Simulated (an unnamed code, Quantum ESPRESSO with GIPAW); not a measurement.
# LiHS: NMR parameters from first principles, part 2 of 2

Aim: the magnetic shielding tensor of every site in LiHS and the field gradients at its nuclei.

Quantum ESPRESSO with GIPAW; PBEsol.

So far. Step 3 (GIPAW: job nmr): In this run the largest span is that of S(2) (site symmetry m), with principal values 630.4, 660.7 and 855.6 ppm. On S(1) the most shielded direction lies along its short bond to H: a field along the bond can't mix the bonding orbital with those across it, so the paramagnetic term is smallest there. On S(2) the most shielded direction lies along its short bond to H: a field along the bond can't mix the bonding orbital with those across it, so the paramagnetic term is smallest there.

**4. Electric field gradients**

Level of this step: DFT, PBEsol, plane-wave PAW, default files, scalar-relativistic, field gradients (unnamed code).

7Li, 2H and 33S have a quadrupole moment, which couples to the field gradient and broadens the lines. The gradient is a property of the ground-state density and needs no response; it is taken from a second code that counts the whole PAW charge. C_Q = eQV_zz/h, with Q = -0.0401 barn for 7Li, 0.00285783 barn for 2H, -0.0694 barn for 33S.

This step: DFT, PBEsol, plane-wave PAW, default files (PAW set soft_2), scalar-relativistic, field gradients (unnamed code), on the same atoms.

Input file input.yaml:

```yaml
crystal:
  lattice:
    - [6.14925, 0.0, 0.0]
    - [0.0, 3.93794, 0.0]
    - [0.0, 0.0, 7.83367]
  atoms:
    - { symbol: S, position: [0.0, 0.0020073191, 0.7616115706] }
    - { symbol: S, position: [0.0, 0.9979926809, 0.2616115706] }
    - { symbol: S, position: [0.5, 0.531912093, 0.4992806257] }
    - { symbol: S, position: [0.5, 0.468087907, 0.9992806257] }
    - { symbol: Li, position: [0.2492754094, 0.4976138524, 0.2485219199] }
    - { symbol: Li, position: [0.7507245906, 0.5023861476, 0.7485219199] }
    - { symbol: Li, position: [0.7507245906, 0.4976138524, 0.2485219199] }
    - { symbol: Li, position: [0.2492754094, 0.5023861476, 0.7485219199] }
    - { symbol: H, position: [0.5, 0.877521498, 0.4993370379] }
    - { symbol: H, position: [0.5, 0.122478502, 0.9993370379] }
    - { symbol: H, position: [0.0, 0.0072712483, 0.935336926] }
    - { symbol: H, position: [0.0, 0.9927287517, 0.435336926] }
kpoints:
  mp_grid: { grid: [4, 6, 3] }
scf:
  occupations: { method: fixed }
hamiltonian:
  xc: pbesol
  pseudopotentials: { kind: paw, frozen_core: stored }
output:
  forces: false
  stress: false
  efg:
    quadrupole_moments_barn: { S: -0.0694, Li: -0.0401, H: 0.00285783 }
```

Run with:

```console
dft run input.yaml --threads 4 --pin off --max-ram 8192MiB --backend cpu --events-out ev --progress --plain --runs-dir out
```

What it wrote:

```text
[... set-up, SCF cycles and energies left out ...]
--- PAW observables at the nuclei: V_zz in 10²¹ V/m², potentials from the cell's mean, atoms counted from 1 ---
  atom   1  S  V_zz =   +16.825498   η = 0.1275   by run symmetry: allowed   C_q = -28.2346 MHz
  atom   2  S  V_zz =   +16.825498   η = 0.1275   by run symmetry: allowed   C_q = -28.2346 MHz
  atom   3  S  V_zz =   +16.875757   η = 0.1067   by run symmetry: allowed   C_q = -28.3189 MHz
  atom   4  S  V_zz =   +16.875757   η = 0.1067   by run symmetry: allowed   C_q = -28.3189 MHz
  atom   5  Li V_zz =    -0.023571   η = 0.8812   by run symmetry: allowed   C_q = +0.0229 MHz
  atom   6  Li V_zz =    -0.023571   η = 0.8812   by run symmetry: allowed   C_q = +0.0229 MHz
  atom   7  Li V_zz =    -0.023571   η = 0.8812   by run symmetry: allowed   C_q = +0.0229 MHz
  atom   8  Li V_zz =    -0.023571   η = 0.8812   by run symmetry: allowed   C_q = +0.0229 MHz
  atom   9  H  V_zz =    +2.114612   η = 0.0175   by run symmetry: allowed   C_q = +0.1461 MHz
  atom  10  H  V_zz =    +2.114612   η = 0.0175   by run symmetry: allowed   C_q = +0.1461 MHz
  atom  11  H  V_zz =    +2.113665   η = 0.0197   by run symmetry: allowed   C_q = +0.1461 MHz
  atom  12  H  V_zz =    +2.113665   η = 0.0197   by run symmetry: allowed   C_q = +0.1461 MHz
[the lines on potentials at the nuclei are left out]
```

Wall time 3.5 s (4 threads of Arm Neoverse N1, shared host); peak memory 0.44 GiB.

The coupling of 33S on S(2) (spin 3/2, C_Q -28.32 MHz) is strong: ν_Q = 3C_Q/[2I(2I−1)] reaches 46 % of the Zeeman splitting at 9.4 T. Second-order theory fails there; such lines are recorded static at high field, or by NQR.

**5. Sites, surroundings and shifts**

Spectra are read against a reference compound, and shifts rise as shieldings fall. A slope other than one corrects for the functional's tendency to overstate or understate differences of shielding. For ¹H and ⁷Li, with little paramagnetic shielding, slope and scatter come mostly from geometry, vibration and the shape term.

Shifts follow from reference lines fitted to measured solids with this functional and these files. 7Li: δ = (87.45 − σ), zero at aqueous Li+, fitted to 8 measured values, from Li2CO3, Li2O, Li2S, Li2Si2O5, LiBr, LiCl, LiF and LiPF6, with a scatter of 0.96 ppm r.m.s., with σ taken with the shape term of a sphere (8.1 ppm here); 1H: δ = (29.71 − σ) / 1.204, zero at TMS, fitted to 11 measured values, from Ca(BH4)2, Ca(OH)2, CsH2PO4, LiBH4, LiH, MgH2, NaH, NaOH and NH4H2PO4, with a scatter of 0.61 ppm r.m.s., with σ taken with the shape term of a sphere (8.1 ppm here). Kinds of site that fitted badly were split off after the misses were seen, so the scatter is that of the points kept.

Covalently bonded atoms count as neighbours within 1.18 times the sum of their radii. Otherwise a cation's neighbours lie within 1.2 times its shortest bond (1.3 for large cations, each anion's radius taken off where they differ), and an anion's are the cations that count it.

```csv
site,atom no.,atoms in cell,surroundings,bonds (Å),δ_iso (ppm),C_Q (MHz),η_Q
S(1),1,2,bound to H and 4 Li,1.36 to 2.50,-,-28.2,0.13
S(2),3,2,bound to H and 4 Li,1.36 to 2.50,-,-28.3,0.11
Li,5,4,LiS4,2.49 to 2.50,1.13,0.023,0.88
H(1),9,2,bound to S,1.361,-1.55,0.146,0.02
H(2),11,2,bound to S,1.361,-1.52,0.146,0.02
```

The 2 S sites spread over 1.3 ppm in shielding, from S(1) (least shielded) to S(2). The 2 H sites spread over 0.04 ppm in shielding, from H(2) (least shielded) to H(1).

Simulated spectrum, 7Li fast MAS, 20 T (331.0 MHz), central transition to second order, lines broadened by 0.5 ppm; rigid lattice, with dipolar and J couplings and satellite transitions left out: a single narrow line at 1.13 ppm.

Simulated spectrum, 1H MAS at 100 kHz, 9.4 T (400.2 MHz), lines broadened by 0.5 ppm; rigid lattice, with dipolar and J couplings left out: a single narrow line at -1.54 ppm.

At this broadening the 2 sites give 1 resolved isotropic line.

**6. Result**

Each row names what was changed: another mesh tests the sampling of the zone; the other centring of the mesh tests the sampling.

Changes of σ_iso (ppm) against the run above (PBEsol, cutoffs 55 and 330 Ry, mesh 4×6×3).

| run | f-sum miss | S(1) | S(2) | Li | H(1) | H(2) |
| --- | --- | --- | --- | --- | --- | --- |
| mesh 5×7×4 | 0.0055 | -0.2 | -0.3 | -0.01 | +0.00 | +0.01 |
| mesh through Γ | 0.020 | -0.5 | -0.7 | -0.02 | +0.01 | +0.02 |

The largest move is -0.7 ppm, on S(2), from mesh through Γ.

**7. Outcome**

| Property | Result |
| --- | --- |
| 7Li shift | 1.13 ppm |
| 7Li size of C_Q | 0.023 MHz |
| 1H shift | -1.52, -1.55 ppm |
| 2H size of C_Q | 0.146, 0.146 MHz |
| 33S shielding without shape term | 714.3, 715.6 ppm |
| 33S size of C_Q | 28.23, 28.32 MHz |

What this shows: 7Li has one site (LiS4), with isotropic shift 1.13 ppm and C_Q 0.02 MHz. 1H has 2 sites, in the ratio 1:1: H(2) (bound to S) at a shift of -1.52 and H(1) (bound to S) at a shift of -1.55 ppm. The closest two lie 0.031 ppm apart, less than the scatter of the reference line; errors within one crystal cancel in part, but their order is not certain. Going to mesh 5×7×4 changes no isotropic shielding by more than 0.29 ppm, so the main run is converged in that respect. A higher cutoff was not carried through on these files. Hydrogen's values are less sure: spans of ¹H carry errors of some ppm on PAW files, the bulk susceptibility matters on its narrow scale, and it is treated as a fixed classical nucleus at 0 K. This build of gipaw.x prints that it is not audited and that its numbers are no references by themselves. It also reports spline_ps as false although the input sets it; why was not traced. The field gradients use PAW files made for PBE.

[Banner, clock, file and message-heading lines were taken out of the pw.x and gipaw.x logs.]

[Logs are printed without paths, hosts, clocks, repeated set-up lines and the standing remarks that a program may print on its own settings, such as how far it seeks lower states.]

[Hosts, paths, dates, database ids (printed as entryN), source tags and the programs' standing remarks are cut or masked in the printed files.]

[Where no reference line passes its bar on scatter, no shift is given, so a measured shift of this compound may stand uncompared.]

[This study's Quantum ESPRESSO runs used a patched development version (8.0dev).]
